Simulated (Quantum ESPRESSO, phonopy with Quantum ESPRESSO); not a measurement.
# LiBr (Fm-3m): phonons against volume, part 6 of 8

Wanted: mode Grüneisen parameters of LiBr and a free-energy fit over volumes.

What experiment has found for this phase:
- volume expansion coefficient 149.4 1e-6/K and heat capacity C_P per formula unit 48.9 J/mol/K near room temperature (given in “High-Throughput Prediction of Finite-Temperature Properties using the Quasi-Harmonic Approximation”, 2016, arXiv:1603.06924)
- volume expansion coefficient 146.7 1e-6/K near room temperature (given in “Descriptors for thermal expansion in solids”, 2017, arXiv:1701.03966)

Quantum ESPRESSO 7.5; DFT LDA, scalar-relativistic, plane waves, GBRV ultrasoft pseudopotentials.

So far. Step 5 (Zone-centre response): The Born charges sum to zero within 0.0062 e; the rest is removed before use. Acoustic frequencies in this log differ from zero by the error of the sum rule, which ph.x does not impose. Step 6 (Forces on a displaced cell): At this level the gap is 5.15 eV on the k-mesh of the self-consistent run, which can miss the band edges.

### 8. Lattice dynamics at this volume, V/V0 1

This step: DFT LDA, scalar-relativistic, plane waves, GBRV ultrasoft pseudopotentials (phonopy with Quantum ESPRESSO 4.10.0 / 7.5).

It took 16 min on 8 threads of Intel Xeon at 2.70GHz, shared host; 2 h of CPU time.

Numbers from this step:

```yaml
point_group: m-3m
highest_frequency: 375.1 cm⁻¹
debye_temperature_from_the_second_moment: 347 K
lowest_frequency_on_the_path: 0 cm⁻¹
zero_point_energy: 0.06175 eV/cell
gamma_frequencies: 0, 0, 0, 197.1, 197.1, 197.1 cm⁻¹ (negative: imaginary)
```

Phonopy, LO-TO term from ph.x's tensors. The phonon branches at the labelled points (cm⁻¹):

```csv
point,branch 1,branch 2,branch 3,branch 4,branch 5,branch 6
Γ,0,0,0,197,197,347
halfway,58,58,105,211,211,303
X,81,81,109,188,192,192
halfway,83,91,110,194,197,209
U,85,108,109,207,209,250
jump to K,85,108,109,207,209,250
halfway,66,67,106,198,225,343
Γ,0,0,0,197,197,347
halfway,55,55,95,204,204,360
L,78,78,132,221,221,375
halfway,84,95,124,216,216,315
W,99,103,103,211,211,246
halfway,90,93,110,199,202,220
X,81,81,109,188,192,192
```

The phonon branches as a text plot (rows in cm⁻¹):

```
    367 |                                   ********
    352 |**                      ***********        *
    336 |  **                 ***                    *
    320 |    *                                        *
    305 |     **            **
    289 |                  *                           *
    274 |       **                                      *
    258 |                 *                              *
    242 |                *                                ***
    227 |         *        ******               *****        *
    211 |  *******     ********* ****       ****     ******** *
    195 |**       *******       ************                 ****
    180 |
    164 |
    148 |
    133 |                                       ******
    117 |       *****  *** *****             ***      ***    ***
    102 |     **     ** ******  *           *         *******   *
     86 |    *     ************* **               *******    ****
     70 |       ***           ***  **      * *****
     55 |  ** **                 **      ** *
     39 | *  *                     ***     *
     23 |  **                        *  ***
      8 |**                           ***
         Γ           X  U|K            Γ         L        W     X
```

Harmonic. Thermo, by row:

```csv
T (K),F_vib (meV/atom),S (J/mol-atom/K),C_V (J/mol-atom/K)
0,30.88,0,0
50,30.21,4.253,8.135
100,25.84,12.57,15.94
150,17.38,19.86,19.81
200,5.49,25.85,21.73
250,-9.24,30.82,22.77
300,-26.33,35.03,23.39
350,-45.45,38.67,23.78
400,-66.33,41.87,24.04
450,-88.78,44.71,24.22
500,-112.6,47.27,24.36
550,-137.7,49.59,24.45
600,-164,51.72,24.53
650,-191.3,53.69,24.59
700,-219.6,55.51,24.64
750,-248.8,57.22,24.68
800,-278.9,58.81,24.71
850,-309.8,60.31,24.73
900,-341.4,61.72,24.76
950,-373.7,63.06,24.77
1000,-406.7,64.33,24.79
```

The modes has structure finer than the step of the table below, so its rows give means over 10 cm⁻¹, whole bins alone (the curve runs from -10 to 396 cm⁻¹). Peaks (cm⁻¹: height): Br 82.0: 0.0727, 117.7: 0.0537; Li 212.3: 0.0831, 347.6: 0.0149.

Phonopy on the run's constants, 19x19x19 mesh, Gaussian sigma 2.9 cm⁻¹. Modes against wavenumber; means over each step; values in 1/cm⁻¹/cell:

```csv
wavenumber (cm⁻¹),Br,Li
0,4.0e-5,0
10,3.2e-4,2.7e-5
20,0.00121,9.5e-5
30,0.00264,2.0e-4
40,0.00510,3.4e-4
50,0.00863,4.9e-4
60,0.0152,7.0e-4
70,0.0300,9.8e-4
80,0.0633,0.00171
90,0.0488,0.00144
100,0.0291,9.9e-4
110,0.0293,0.00149
120,0.0447,0.00109
130,0.0115,1.1e-4
140,3.1e-4,6.0e-7
150,0,0
160,0,0
170,0,0
180,8.2e-6,5.3e-5
190,6.5e-4,0.00701
200,0.00257,0.0479
210,0.00309,0.0793
220,0.00180,0.0551
230,3.5e-4,0.00912
240,7.2e-5,0.00397
250,5.2e-5,0.00474
260,4.4e-5,0.00499
270,4.1e-5,0.00606
280,3.3e-5,0.00548
290,3.3e-5,0.00631
300,3.5e-5,0.00592
310,4.9e-5,0.00792
320,6.4e-5,0.00678
330,1.1e-4,0.00942
340,2.2e-4,0.00976
350,3.4e-4,0.0115
360,9.4e-5,0.00628
370,1.4e-5,0.00256
380,0,2.1e-4
390,0,0
```

No LO-TO term. Modes at Γ, with each element's share of the kinetic energy:

```csv
mode,frequency (cm⁻¹),symmetry,Li %,Br %
1,0.0,T1u,8,92
2,0.0,T1u,8,92
3,0.0,T1u,8,92
4,197.1,T1u,92,8
5,197.1,T1u,92,8
6,197.1,T1u,92,8
```

Displacements in mode 6 (197.1 cm⁻¹), the largest set to 1:
```
Li1  0.00 -0.29  1.00
Br2  0.00  0.03 -0.09
```

No mode is imaginary beyond numerical noise along the path.

The time given is that of the 2 pw.x runs on displaced cells behind this step.

The supercell is 9.2 Å across at its narrowest and was not tested against a larger one: only its own wavevectors are exact, and acoustic branches between them, with the entropy at low temperature, can be off.

### 9. Self-consistent run, V/V0 1.015

A tight ground state at this cell gives the energy of this member; its pressure is the stress at this cutoff, which can carry an offset from the finite basis.

This step: DFT LDA, scalar-relativistic, plane waves, GBRV ultrasoft pseudopotentials (Quantum ESPRESSO 7.5).

System of this step: LiBr. The structure is cubic, space group Fm-3m (No. 225). The conventional cell has a = 5.337 Å, b = 5.337 Å, c = 5.337 Å, α = 90.00°, β = 90.00°, γ = 90.00°. Li has 6 Br at 2.67 Å nearest. Nearest to Br lie 6 Li at 2.67 Å. Farther neighbours and most contacts between anions are not listed.

scf.in

```
 &control
    calculation='scf',
    prefix='x',
    outdir='./tmp',
    pseudo_dir='./pseudo',
    tprnfor=.true.,
    tstress=.true.,
 /
 &system
    ibrav=0,
    nat=2,
    ntyp=2,
    ecutwfc=45.0,
    ecutrho=270.0,
    occupations='fixed',
    nbnd=7,
 /
 &electrons
    conv_thr=1.0d-12,
    mixing_beta=0.7,
    electron_maxstep=100,
 /
ATOMIC_SPECIES
 Li      6.9400  Li.upf
 Br     79.9040  Br.upf
CELL_PARAMETERS angstrom
     0.000000000    2.668256301    2.668256301
     2.668256301    0.000000000    2.668256301
     2.668256301    2.668256301    0.000000000
ATOMIC_POSITIONS crystal
 Li     0.000000000   0.000000000   0.000000000
 Br     0.500000000   0.500000000   0.500000000
K_POINTS automatic
 8 8 8 0 0 0
```

Started as:

```console
OMP_NUM_THREADS=1 mpirun -n 8 pw.x -nk 8 -in scf.in > scf.out
```

What it wrote:

```text
[banner, memory and clock lines left out]
Program PWSCF v.7.5

     Message from routine setup:
     using ibrav=0 with symmetry is DISCOURAGED, use correct ibrav instead

     G-vector sticks info

     bravais-lattice index     =            0
     lattice parameter (alat)  =       7.1309  a.u.
     unit-cell volume          =     256.3948 (a.u.)^3
     number of atoms/cell      =            2
     number of atomic types    =            2
     number of electrons       =        10.00
[...]
atom    2 type  2   force =    -0.00000000   -0.00000000    0.00000000

     Total force =     0.000000     Total SCF correction =     0.000000

     Computing stress (Cartesian axis) and pressure

          total   stress  (Ry/bohr**3)                   (kbar)     P=       -4.88
  -0.00003315  -0.00000000  -0.00000000           -4.88       -0.00       -0.00
  -0.00000000  -0.00003315  -0.00000000           -0.00       -4.88       -0.00
  -0.00000000  -0.00000000  -0.00003315           -0.00       -0.00       -4.88

     XML data file, charge density, pseudopotentials, collected wavefunctions
[key lines of the parts left out:]
!    total energy              =     -61.08804528 Ry
convergence has been achieved in  10 iterations
```

It took 4 s on 8 MPI ranks; 29 s of CPU time.

At this level the gap is 5.07 eV on the k-mesh of the self-consistent run, which can miss the band edges.

### 10. Born charges and dielectric tensor

In a polar crystal the Born charges and ε∞ give the long-range dipole term that a finite supercell misses. They are those of this k-mesh and were not tested on a denser one; where the gap is small they converge slowly, and the LO modes with them.

ph.in

```
phonons
 &inputph
    prefix='x',
    outdir='./tmp',
    fildyn='x.dyn',
    tr2_ph=1.0d-18,
    epsil=.true.,
 /
0.000000000 0.000000000 0.000000000
```

scf.in is that of step 9.

Started as:

```console
OMP_NUM_THREADS=1 mpirun -n 8 ph.x -nk 8 -in ph.in > ph.out
```

What it wrote:

```text
[banner, memory and clock lines left out]
Program PHONON v.7.5

     ./tmp/x.save/

     IMPORTANT: XC functional enforced from input :
     Exchange-correlation= PZ
                           (   1   1   0   0   0   0   0)
     Any further DFT definition will be discarded
     Please, verify this is what you really want

     G-vector sticks info

     Reading collected, re-writing distributed wavefunctions in ./tmp/

     Number and degeneracy of irreps per q-point
       N         xq(1)         xq(2)         xq(3)   N irreps
[...]
freq (    1) =       0.100632 [THz] =       3.356735 [cm-1]
     freq (    2) =       0.100632 [THz] =       3.356735 [cm-1]
     freq (    3) =       0.100632 [THz] =       3.356735 [cm-1]
     freq (    4) =       5.662250 [THz] =     188.872335 [cm-1]
     freq (    5) =       5.662250 [THz] =     188.872335 [cm-1]
     freq (    6) =       5.662250 [THz] =     188.872335 [cm-1]
 **************************************************************************

     Mode symmetry, O_h (m-3m)  point group:

     freq (   1-   3) =          3.4  [cm-1]   --> T_1u G_15  G_4- I
     freq (   4-   6) =        188.9  [cm-1]   --> T_1u G_15  G_4- I
```

Wall time 29 s (8 MPI ranks).

ε∞:

```
3.67 0.00 0.00
0.00 3.67 0.00
0.00 0.00 3.67
```

The Born charges sum to zero within 0.0061 e; the rest is removed before use. Acoustic frequencies in this log differ from zero by the error of the sum rule, which ph.x does not impose.

### 11. A displaced supercell

One atom (for the harmonic constants) or a pair of atoms (for the cubic ones) is moved by a few hundredths of an ångström; the forces on all atoms give a column of force constants. The threshold is tight because the forces are small.

System of this step: LiBr. The cell holds 54 atoms: 27 Li and 27 Br. Cell: a = 11.320 Å, b = 11.320 Å, c = 11.320 Å, α = 60.0°, β = 60.0°, γ = 60.0°. It derives from LiBr, repeated 3×3×3.

disp-00001.in

```
 &control
    calculation='scf',
    prefix='x',
    outdir='./tmp',
    pseudo_dir='./pseudo',
    tprnfor=.true.,
    disk_io='none',
 /
 &system
    ibrav=0,
    nat=54,
    ntyp=2,
    ecutwfc=45.0,
    ecutrho=270.0,
    occupations='fixed',
    nbnd=137,
 /
 &electrons
    conv_thr=1.0d-11,
    mixing_beta=0.7,
    electron_maxstep=100,
 /
ATOMIC_SPECIES
 Li      6.9400  Li.upf
 Br     79.9040  Br.upf
CELL_PARAMETERS angstrom
     0.000000000    8.004768903    8.004768903
     8.004768903    0.000000000    8.004768903
     8.004768903    8.004768903    0.000000000
ATOMIC_POSITIONS crystal
 Li     0.001766714   0.000000000   0.000000000
 Li     0.333333333   0.000000000   0.000000000
 Li     0.666666667   0.000000000   0.000000000
 Li     0.000000000   0.333333333   0.000000000
 Li     0.333333333   0.333333333   0.000000000
 Li     0.666666667   0.333333333   0.000000000
 Li     0.000000000   0.666666667   0.000000000
 Li     0.333333333   0.666666667   0.000000000
 Li     0.666666667   0.666666667   0.000000000
 Li     0.000000000   0.000000000   0.333333333
 Li     0.333333333   0.000000000   0.333333333
 Li     0.666666667   0.000000000   0.333333333
 Li     0.000000000   0.333333333   0.333333333
 Li     0.333333333   0.333333333   0.333333333
 Li     0.666666667   0.333333333   0.333333333
 Li     0.000000000   0.666666667   0.333333333
 Li     0.333333333   0.666666667   0.333333333
 Li     0.666666667   0.666666667   0.333333333
 Li     0.000000000   0.000000000   0.666666667
 Li     0.333333333   0.000000000   0.666666667
 Li     0.666666667   0.000000000   0.666666667
 Li     0.000000000   0.333333333   0.666666667
 Li     0.333333333   0.333333333   0.666666667
 Li     0.666666667   0.333333333   0.666666667
 Li     0.000000000   0.666666667   0.666666667
 Li     0.333333333   0.666666667   0.666666667
 Li     0.666666667   0.666666667   0.666666667
 Br     0.166666667   0.166666667   0.166666667
 Br     0.500000000   0.166666667   0.166666667
 Br     0.833333333   0.166666667   0.166666667
 Br     0.166666667   0.500000000   0.166666667
 Br     0.500000000   0.500000000   0.166666667
 Br     0.833333333   0.500000000   0.166666667
 Br     0.166666667   0.833333333   0.166666667
 Br     0.500000000   0.833333333   0.166666667
 Br     0.833333333   0.833333333   0.166666667
 Br     0.166666667   0.166666667   0.500000000
 Br     0.500000000   0.166666667   0.500000000
 Br     0.833333333   0.166666667   0.500000000
 Br     0.166666667   0.500000000   0.500000000
 Br     0.500000000   0.500000000   0.500000000
 Br     0.833333333   0.500000000   0.500000000
 Br     0.166666667   0.833333333   0.500000000
 Br     0.500000000   0.833333333   0.500000000
 Br     0.833333333   0.833333333   0.500000000
 Br     0.166666667   0.166666667   0.833333333
 Br     0.500000000   0.166666667   0.833333333
 Br     0.833333333   0.166666667   0.833333333
 Br     0.166666667   0.500000000   0.833333333
 Br     0.500000000   0.500000000   0.833333333
 Br     0.833333333   0.500000000   0.833333333
 Br     0.166666667   0.833333333   0.833333333
 Br     0.500000000   0.833333333   0.833333333
 Br     0.833333333   0.833333333   0.833333333
K_POINTS automatic
 2 2 2 0 0 0
```

Started as:

```console
OMP_NUM_THREADS=1 mpirun -n 4 pw.x -nk 4 -in disp-00001.in > disp-00001.out
```

What it wrote:

```text
[banner, memory and clock lines left out]
Program PWSCF v.7.5

     Message from routine setup:
     using ibrav=0 with symmetry is DISCOURAGED, use correct ibrav instead

     G-vector sticks info

     bravais-lattice index     =            0
     lattice parameter (alat)  =      21.3926  a.u.
     unit-cell volume          =    6922.6598 (a.u.)^3
     number of atoms/cell      =           54
     number of atomic types    =            2
     number of electrons       =       270.00
[...]
atom    1 type  1   force =     0.00000000   -0.00077768   -0.00077768
     atom    2 type  1   force =    -0.00000000    0.00011717    0.00011717
     atom    3 type  1   force =     0.00000000    0.00011566    0.00011566
[...]
atom   53 type  2   force =     0.00004193   -0.00002038   -0.00002038
     atom   54 type  2   force =    -0.00004225   -0.00002042   -0.00002042

     Total force =     0.001323     Total SCF correction =     0.000002
     Message from routine punch:
     Nothing written, as per user request (disk_io='none')
[key lines of the parts left out:]
!    total energy              =   -1649.37604873 Ry
convergence has been achieved in  10 iterations
```

Elapsed: 14 min, on 4 MPI ranks.

### 12. Phonons, V/V0 1.015

This step: DFT LDA, scalar-relativistic, plane waves, GBRV ultrasoft pseudopotentials (phonopy with Quantum ESPRESSO 4.10.0 / 7.5).

Run time: 15 min. Hardware: 8 threads; 2 h of CPU time.

No mode is imaginary beyond numerical noise along the path. The highest zone-centre mode (no LO–TO term) moved by -4.7 % for a volume change of +1.5 %.

The time given is that of the 2 pw.x runs on displaced cells behind this step.

### 13. Ground state at this cell, V/V0 0.985

A tight ground state at this cell gives the energy of this member; its pressure is the stress at this cutoff, which can carry an offset from the finite basis.

This step: DFT LDA, scalar-relativistic, plane waves, GBRV ultrasoft pseudopotentials (Quantum ESPRESSO 7.5).

System of this step: LiBr. Symmetry: Fm-3m, No. 225, cubic system. Conventional cell: a = 5.283 Å, b = 5.283 Å, c = 5.283 Å, α = 90.00°, β = 90.00°, γ = 90.00°. Nearest to Li lie 6 Br at 2.64 Å. Br has 6 Li at 2.64 Å nearest. Farther neighbours and most contacts between anions are not listed.

scf.in: that of step 10 with these lines changed.

```diff
@@ -26,5 +26,5 @@
 CELL_PARAMETERS angstrom
-     0.000000000    2.668256301    2.668256301
-     2.668256301    0.000000000    2.668256301
-     2.668256301    2.668256301    0.000000000
+     0.000000000    2.641704726    2.641704726
+     2.641704726    0.000000000    2.641704726
+     2.641704726    2.641704726    0.000000000
 ATOMIC_POSITIONS crystal
```

Started as:

```console
OMP_NUM_THREADS=1 mpirun -n 8 pw.x -nk 8 -in scf.in > scf.out
```

What it wrote:

```text
[banner, memory and clock lines left out]
Program PWSCF v.7.5

     Message from routine setup:
     using ibrav=0 with symmetry is DISCOURAGED, use correct ibrav instead

     G-vector sticks info

     bravais-lattice index     =            0
     lattice parameter (alat)  =       7.0599  a.u.
     unit-cell volume          =     248.8166 (a.u.)^3
     number of atoms/cell      =            2
     number of atomic types    =            2
     number of electrons       =        10.00
[...]
atom    2 type  2   force =    -0.00000000   -0.00000000   -0.00000000

     Total force =     0.000000     Total SCF correction =     0.000000

     Computing stress (Cartesian axis) and pressure

          total   stress  (Ry/bohr**3)                   (kbar)     P=        5.17
   0.00003516   0.00000000   0.00000000            5.17        0.00        0.00
   0.00000000   0.00003516   0.00000000            0.00        5.17        0.00
   0.00000000   0.00000000   0.00003516            0.00        0.00        5.17

     XML data file, charge density, pseudopotentials, collected wavefunctions
[key lines of the parts left out:]
!    total energy              =     -61.08802368 Ry
convergence has been achieved in   9 iterations
```

Run time: 3.2 s. Hardware: 8 MPI ranks.

The run ends at a pressure of 0.52 GPa.

### 14. Born charges and dielectric tensor

In a polar crystal the Born charges and ε∞ give the long-range dipole term that a finite supercell misses. They are those of this k-mesh and were not tested on a denser one; where the gap is small they converge slowly, and the LO modes with them.

ph.in is that of step 10.

scf.in is that of step 13.

Started as:

```console
OMP_NUM_THREADS=1 mpirun -n 8 ph.x -nk 8 -in ph.in > ph.out
```

What it wrote:

```text
[banner, memory and clock lines left out]
Program PHONON v.7.5

     ./tmp/x.save/

     IMPORTANT: XC functional enforced from input :
     Exchange-correlation= PZ
                           (   1   1   0   0   0   0   0)
     Any further DFT definition will be discarded
     Please, verify this is what you really want

     G-vector sticks info

     Reading collected, re-writing distributed wavefunctions in ./tmp/

     Number and degeneracy of irreps per q-point
       N         xq(1)         xq(2)         xq(3)   N irreps
[...]
freq (    1) =      -0.361471 [THz] =     -12.057374 [cm-1]
     freq (    2) =      -0.361471 [THz] =     -12.057374 [cm-1]
     freq (    3) =      -0.361471 [THz] =     -12.057374 [cm-1]
     freq (    4) =       6.100772 [THz] =     203.499854 [cm-1]
     freq (    5) =       6.100772 [THz] =     203.499854 [cm-1]
     freq (    6) =       6.100772 [THz] =     203.499854 [cm-1]
 **************************************************************************

     Mode symmetry, O_h (m-3m)  point group:

     freq (   1-   3) =        -12.1  [cm-1]   --> T_1u G_15  G_4- I
     freq (   4-   6) =        203.5  [cm-1]   --> T_1u G_15  G_4- I
```

Run time: 22 s. Hardware: 8 MPI ranks; 2.9 min of CPU time.

ε∞:

```
3.72 0.00 0.00
0.00 3.72 0.00
0.00 0.00 3.72
```

The Born charges sum to zero within 0.0064 e; the rest is removed before use. Acoustic frequencies in this log differ from zero by the error of the sum rule, which ph.x does not impose.

(Part 6 of 8 ends here.)

[Logs are printed without paths, hosts, clocks, repeated set-up lines and the standing remarks that a program may print on its own settings, such as how far it seeks lower states.]

[Hosts, paths, dates, database ids (printed as entryN), source tags and the programs' standing remarks are cut or masked in the printed files.]

[A step with changed settings may run another functional than the one named; its input shows which.]

[Of the runs on displaced cells, only some may be shown.]
